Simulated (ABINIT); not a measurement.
## FeS2 (Marcasite): G0W0 with ABINIT, start to end

Aim: the G0W0 gap of FeS2 (Marcasite) on PBE, step by step.

Method: PBE and many-body steps on it, plane waves, in ABINIT 10.8.3.

The database entry behind the starting cell differs from later determinations by our own check (an axis about 0.6 % short against later determinations), so it need not match the best structure at ambient conditions.

## (1) Starting point

It takes space group Pnnm (No. 58, orthorhombic). The conventional cell has a = 4.440 Å, b = 5.390 Å, c = 3.370 Å, α = 90.00°, β = 90.00°, γ = 90.00°. Fe has 6 S at 2.21 to 2.24 Å nearest. Nearest to S lie 3 Fe at 2.21 to 2.24 Å and 1 S at 2.25 Å. Farther neighbours and most contacts between anions are not listed.

The cell and positions come from the Crystallography Open Database and are kept as given unless a step says otherwise.

## (2) Ground state

This step: ABINIT 10.8.3; DFT, PBE, plane waves, norm-conserving pseudopotentials.

The ground-state density comes first.

run.abi reads:

```
acell 3*1.0 Angstrom
rprim 
  4.440000000000 0.000000000000 0.000000000000
  0.000000000000 5.390000000000 0.000000000000
  0.000000000000 0.000000000000 3.370000000000
ntypat 2
znucl 26 16
natom 6
typat 1 1 2 2 2 2
xred 
  0.000000000000 0.000000000000 0.000000000000
  0.500000000000 0.500000000000 0.500000000000
  0.203000000000 0.375000000000 0.000000000000
  0.297000000000 0.875000000000 0.500000000000
  0.797000000000 0.625000000000 0.000000000000
  0.703000000000 0.125000000000 0.500000000000
pp_dirpath "pseudos"
pseudos "Fe.upf, S.upf"
ecut 41
ngkpt 6 4 6
nshiftk 1
shiftk 0 0 0
kptopt 1
chksymbreak 0
nband 35
occopt 1
tolvrs 1e-10
nstep 60
prtwf 0
optforces 0
optstress 0
indata_prefix "in"
outdata_prefix "out"
tmpdata_prefix "tmp"
```

Started as:

```sh
$ OMP_NUM_THREADS=1 mpirun -n 8 abinit run.abi > log
```

Numbers of over 12 decimals in the logs are rounded to 6 here.

Log:

```text
.Version 10.8.3 of ABINIT. v10.8.2 released Aug 2026.

 Symmetries : space group Pn n m (# 58); Bravais oP (primitive ortho.)
================================================================================
 Values of the parameters that define the memory need of the present run
     intxc =       0    ionmov =       0      iscf =       7    lmnmax =       6
     lnmax =       6     mgfft =      60  mpssoang =       3    mqgrid =    3001
     natom =       6  nloc_mem =       1    nspden =       1   nspinor =       1
    nsppol =       1      nsym =       8    n1xccc =    2501    ntypat =       2
    occopt =       1   xclevel =       2
-    mband =          35        mffmem =           1         mkmem =           6
       mpw =        6844          nfft =      120000          nkpt =          48
================================================================================
  Rough estimation (10% accuracy) of disk space for files :
================================================================================

--------------------------------------------------------------------------------
------------- Echo of variables that govern the present computation ------------
--------------------------------------------------------------------------------
 -outvars: echo values of preprocessed input variables --------
            acell      1.8897261259E+00  1.8897261259E+00  1.8897261259E+00 Bohr

      chksymbreak           0
             ecut      4.10000000E+01 Hartree
-          fftalg         312

              ixc     -101130
              kpt      0.00000000E+00  0.00000000E+00  0.00000000E+00
                       1.66666667E-01  0.00000000E+00  0.00000000E+00
                       3.33333333E-01  0.00000000E+00  0.00000000E+00
                       5.00000000E-01  0.00000000E+00  0.00000000E+00
                       0.00000000E+00  2.50000000E-01  0.00000000E+00
                       1.66666667E-01  2.50000000E-01  0.00000000E+00
                       3.33333333E-01  2.50000000E-01  0.00000000E+00
                       5.00000000E-01  2.50000000E-01  0.00000000E+00
                       0.00000000E+00  5.00000000E-01  0.00000000E+00
   [... 37 further rows ...]
                       3.33333333E-01  5.00000000E-01  5.00000000E-01
                       5.00000000E-01  5.00000000E-01  5.00000000E-01
         kptrlatt        6    0    0      0    4    0      0    0    6
          kptrlen      3.82102623E+01
P           mkmem           6
            natom           6
            nband          35
            ngfft          50      60      40
             nkpt          48
            nstep          60
             nsym           8
           ntypat           2
              occ      2.000000  2.000000  2.000000  2.000000  2.000000  2.000000
                       2.000000  2.000000  2.000000  2.000000  2.000000  2.000000
                       2.000000  2.000000  2.000000  2.000000  2.000000  2.000000
                       2.000000  2.000000  2.000000  2.000000  2.000000  2.000000
                       2.000000  2.000000  2.000000  2.000000  0.000000  0.000000
                       0.000000  0.000000  0.000000  0.000000  0.000000
        optforces           0
        optstress           0
            prtwf           0
            rprim      4.4400000000E+00  0.0000000000E+00  0.0000000000E+00
[...]
spgroup          58

           tolvrs      1.00000000E-10

             xred      0.0000000000E+00  0.0000000000E+00  0.0000000000E+00
[...]
znucl       26.00000   16.00000

================================================================================

 chkinp: Checking input parameters for consistency.

================================================================================
== DATASET  1 ==================================================================
-   mpi_nproc: 8, omp_nthreads: 1 (-1 if OMP is not activated)

--- !DatasetInfo
iteration_state: {dtset: 1, }
dimensions: {natom: 6, nkpt: 48, mband: 35, nsppol: 1, nspinor: 1, nspden: 1, mpw: 6844, }
cutoff_energies: {ecut:  41.0, pawecutdg:  -1.0, }
electrons: {nelect:   5.60000000E+01, charge:   0.00000000E+00, occopt:   1.00000000E+00, tsmear:   1.00000000E-02, }

 Real(R)+Recip(G) space primitive vectors, cartesian coordinates (Bohr,Bohr^-1):
 R(1)=  8.3903840  0.0000000  0.0000000  G(1)=  0.1191841  0.0000000  0.0000000
 R(2)=  0.0000000 10.1856238  0.0000000  G(2)=  0.0000000  0.0981776  0.0000000
 R(3)=  0.0000000  0.0000000  6.3683770  G(3)=  0.0000000  0.0000000  0.1570259
 Unit cell volume ucvol=  5.4424975E+02 bohr^3
 Angles (23,13,12)=  9.00000000E+01  9.00000000E+01  9.00000000E+01 degrees

 getcut: wavevector=  0.0000  0.0000  0.0000  ngfft=  50  60  40
         ecut(hartree)=     41.000   => boxcut(ratio)=   2.04365

--- Pseudopotential description ------------------------------------------------
- Fe Generated using ONCVPSP code by D. R. Hamann
- 26.00000  16.00000  171031                  znucl, zion, pspdat
12 -101130 2 -1 1426                          pspcod,pspxc,lmax,lloc,mmax
     nproj     2     2     2
  pspatm : epsatm=   15.00261711
         --- l  ekb(1:nproj) -->
[...]
pspatm: atomic psp has been read  and splines computed

- S Generated using ONCVPSP code by D. R. Hamann
- 16.00000   6.00000  171031                  znucl, zion, pspdat
12 -101130 2 -1 1146                          pspcod,pspxc,lmax,lloc,mmax
     nproj     2     2     2
  pspatm : epsatm=    9.01821529
         --- l  ekb(1:nproj) -->
[...]
pspatm: atomic psp has been read  and splines computed

   3.70037334E+03                                ecore*ucvol(ha*bohr**3)
--------------------------------------------------------------------------------

_setup2: Arith. and geom. avg. npw (full set) are    6825.021    6825.012

================================================================================

--- !BeginCycle
iteration_state: {dtset: 1, }
solver: {iscf: 7, nstep: 60, nline: 4, wfoptalg: 0, }
tolerances: {tolvrs: 1.00E-10, }

     iter   Etot(hartree)      deltaE(h)  residm     vres2
 ETOT  1  -293.48428608003    -2.935E+02 1.967E-01 1.346E+03
 ETOT  2  -285.06602034907     8.418E+00 4.930E-02 3.920E+04
 ETOT  3  -293.26461067840    -8.199E+00 2.028E-02 6.731E+03
 ETOT  4  -293.43050532243    -1.659E-01 5.024E-03 6.105E+03
 ETOT  5  -293.94081141213    -5.103E-01 1.952E-03 3.848E+03
 ETOT  6  -294.92158011973    -9.808E-01 4.064E-03 2.449E+01
 ETOT  7  -294.92978984167    -8.210E-03 9.414E-04 4.320E+00
 ETOT  8  -294.92963032270     1.595E-04 1.179E-03 4.487E+00
 ETOT  9  -294.93049060899    -8.603E-04 8.554E-04 3.338E-02
 ETOT 10  -294.93049803444    -7.425E-06 1.052E-03 2.363E-02
 ETOT 11  -294.93050392263    -5.888E-06 6.071E-04 9.450E-04
 ETOT 12  -294.93050429695    -3.743E-07 5.612E-04 8.148E-06
 ETOT 13  -294.93050430031    -3.364E-09 2.729E-04 3.979E-07
 ETOT 14  -294.93050430038    -7.014E-11 2.274E-04 1.888E-07
 ETOT 15  -294.93050430046    -7.907E-11 9.932E-05 1.111E-08
 ETOT 16  -294.93050430046    -5.684E-14 1.174E-04 2.588E-10
 ETOT 17  -294.93050430046     4.206E-12 5.097E-05 9.182E-12

 At SCF step   17       vres2   =  9.18E-12 < tolvrs=  1.00E-10 =>converged.

--- !ResultsGS
iteration_state: {dtset: 1, }
comment   : Summary of ground state results
lattice_vectors:
- [  8.3903840,   0.0000000,   0.0000000, ]
- [  0.0000000,  10.1856238,   0.0000000, ]
- [  0.0000000,   0.0000000,   6.3683770, ]
lattice_lengths: [   8.39038,   10.18562,    6.36838, ]
lattice_angles: [ 90.000,  90.000,  90.000, ] # degrees, (23, 13, 12)
lattice_volume:   5.4424975E+02
convergence: {deltae:  4.206E-12, res2:  9.182E-12, residm:  5.097E-05, diffor:  0.000E+00, }
etotal    :  -2.94930504E+02
entropy   :   0.00000000E+00
fermie    :   3.46445869E-01
cartesian_stress_tensor: null
pressure_GPa: null
xred      :
- [  0.0000E+00,   0.0000E+00,   0.0000E+00, Fe]
- [  5.0000E-01,   5.0000E-01,   5.0000E-01, Fe]
- [  2.0300E-01,   3.7500E-01,   0.0000E+00,  S]
- [  2.9700E-01,   8.7500E-01,   5.0000E-01,  S]
- [  7.9700E-01,   6.2500E-01,   0.0000E+00,  S]
- [  7.0300E-01,   1.2500E-01,   5.0000E-01,  S]
cartesian_forces: null
force_length_stats: {min: null, max: null, mean: null, }

 Integrated electronic density in atomic spheres:
 ------------------------------------------------
 Atom  Sphere_radius  Integrated_density
[...]
================================================================================

 ----iterations are completed or convergence reached----

 Mean square residual over all n,k,spin=   11.022E-08; max=  50.972E-06
 reduced coordinates (array xred) for    6 atoms
[...]
0.203000000000      0.375000000000      0.000000000000
       0.297000000000      0.875000000000      0.500000000000
       0.797000000000      0.625000000000      0.000000000000
       0.703000000000      0.125000000000      0.500000000000
 rms dE/dt=  0.0000E+00; max dE/dt=  0.0000E+00; dE/dt below (all hartree)
    1       0.000000000000      0.000000000000      0.000000000000
    2       0.000000000000      0.000000000000      0.000000000000
    3       0.000000000000      0.000000000000      0.000000000000
    4       0.000000000000      0.000000000000      0.000000000000
    5       0.000000000000      0.000000000000      0.000000000000
    6       0.000000000000      0.000000000000      0.000000000000

 cartesian coordinates (angstrom) at end:
    1      0.000000     0.000000     0.000000
    2      2.220000     2.695000     1.685000
    3      0.901320     2.021250     0.000000
    4      1.318680     4.716250     1.685000
    5      3.538680     3.368750     0.000000
    6      3.121320     0.673750     1.685000
 length scales=  1.889726125908  1.889726125908  1.889726125908 bohr
              =  1.000000000000  1.000000000000  1.000000000000 angstroms
 prteigrs : about to open file out_EIG
 Fermi (or HOMO) energy (hartree) =   0.34645   Average Vxc (hartree)=  -0.44372
 Eigenvalues (hartree) for nkpt=  48  k points:
 kpt#   1, nband= 35, wtk=  0.00694, kpt=  0.0000  0.0000  0.0000 (reduced coord)
  -2.83737   -2.83736   -1.59501   -1.59497   -1.59034   -1.59033   -1.58832   -1.58829
  -0.27209   -0.18360   -0.11624   -0.08935    0.06389    0.11810    0.14144    0.16278
   0.19123    0.19608    0.20810    0.21358    0.22006    0.29362    0.29392    0.30449
   0.31083    0.31753    0.31890    0.32806    0.38899    0.39869    0.44483    0.45950
   0.46966    0.48453    0.54175
 prteigrs : prtvol=0 or 1, do not print more k-points.

--- !EnergyTerms
iteration_state     : {dtset: 1, }
comment             : Components of total free energy in Hartree
kinetic             :  1.30601166799595E+02
hartree             :  9.39314688186918E+01
xc                  : -4.83963493339004E+01
Ewald energy        : -1.82980126875910E+02
psp_core            :  6.79903544572111E+00
local_psp           : -2.87213764186826E+02
non_local_psp       : -7.67193496782543E+00
total_energy        : -2.94930504300455E+02
total_energy_eV     : -8.02546786824164E+03
band_energy         : -2.44693441993911E+01

== END DATASET(S) ==============================================================
================================================================================

 -outvars: echo values of variables after computation  --------
           etotal     -2.9493050430E+02
            nband          35
             nkpt          48
          spgroup          58
 [... the other variables as echoed above ...]

 Calculation completed.
```

It took 69 s on 8 MPI ranks of Intel Xeon 6975P-C (Granite Rapids), shared host; peak memory 0.9 GiB.

Numbers from this step:

| Property | Result |
| --- | --- |
| total energy | -8025.4679 eV |
| gap | 0.8365 eV |
| k of the valence top | 0.3333, 0, 0.1667 |
| k of the conduction bottom | 0, 0.5, 0.5 |
| least direct gap | 1.128 eV |

The gap is indirect, with the least direct gap 0.29 eV higher.

(Part 1 of 3 ends here.)

[Paths, hosts, dates, memory and timing lines, banners, echoed tables and standing remarks are left out of the program output.]

[Logs are printed without paths, hosts, clocks, repeated set-up lines and the standing remarks that a program may print on its own settings, such as how far it seeks lower states.]

[Runs of the session that timed out or met a known fault of the program may be left out.]

[Hosts, paths, dates, database ids (printed as entryN), source tags and the programs' standing remarks are cut or masked in the printed files.]

[G0W0 gaps are taken among the corrected bands and points alone; a level outside them can change the order at an edge.]

[Where the unnamed code stands beside ABINIT at settings called matched, ABINIT's density can come from a denser mesh and the files from another edition; pairs whose starting gaps differed by over 0.03 eV were left out, so agreement reads better than it is.]
